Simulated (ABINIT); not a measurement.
Be3N2 (R3m), treated twice.

```xyz
5
Lattice="1.4198 0.8197 4.8662 -1.4198 0.8197 4.8662 0.0000 -1.6394 4.8662" Properties=species:S:1:pos:R:3 pbc="T T T"
Be    0.0000    0.0000   12.5403
Be    0.0000    0.0000    4.6379
Be    0.0000    0.0000    1.2965
N     0.0000    0.0000    2.9805
N     0.0000    0.0000   10.3422
```

The cell and positions are those that the Materials Project relaxed with its own functionals (PBE, PBE+U or r2SCAN), kept fixed.

The first (ABINIT, G0W0 on PBEsol, norm-conserving files, 4×4×4 mesh, 83 bands, screening to 130.6 eV, Godby-Needs plasmon pole) moved the gap on the mesh from 2.67 eV to 4.04 eV.

Q: What gap does the second give (ABINIT, G0W0 on PBEsol, norm-conserving files, 4×4×4 mesh, 83 bands, screening to 130.6 eV, contour deformation)?

4.07 eV, that is +0.03 eV from the first. These two treatments agree here; that need not hold for other pole counts or grids.

Measured cost of this study's runs, whether or not they are used above (ABINIT, PBEsol, Be3N2, 5 atoms, cutoff 38 Ha), all on 4 MPI ranks of Arm Neoverse V2, shared host:

| run | k-mesh | bands | screening cutoff | frequencies | wall time |
| --- | --- | --- | --- | --- | --- |
| SCF | 8×8×8 | – | – | – | 47 s |
| states at fixed density | 4×4×4 | 91 | – | – | 57 s |
| screening | 4×4×4 | 83 | 4.8 Ha | plasmon pole | 54 s |
| G0W0 self-energy | 4×4×4 | 83 | 4.8 Ha | plasmon pole | 1.8 min |
| screening | 4×4×4 | 83 | 4.8 Ha | – | 59 s |
| G0W0 self-energy | 4×4×4 | 83 | 4.8 Ha | contour deformation | 91 s |

Each time is that of one step. Some steps read the files of earlier runs, which need not all be listed here.

[Paths, hosts, dates, memory and timing lines, banners, echoed tables and standing remarks are left out of the program output.]

[Logs are printed without paths, hosts, clocks, repeated set-up lines and the standing remarks that a program may print on its own settings, such as how far it seeks lower states.]

[Runs of the session that timed out or met a known fault of the program may be left out.]

[Hosts, paths, dates, database ids (printed as entryN), source tags and the programs' standing remarks are cut or masked in the printed files.]

[G0W0 gaps are taken among the corrected bands and points alone; a level outside them can change the order at an edge.]

[Where the unnamed code stands beside ABINIT at settings called matched, ABINIT's density can come from a denser mesh and the files from another edition; pairs whose starting gaps differed by over 0.03 eV were left out, so agreement reads better than it is.]
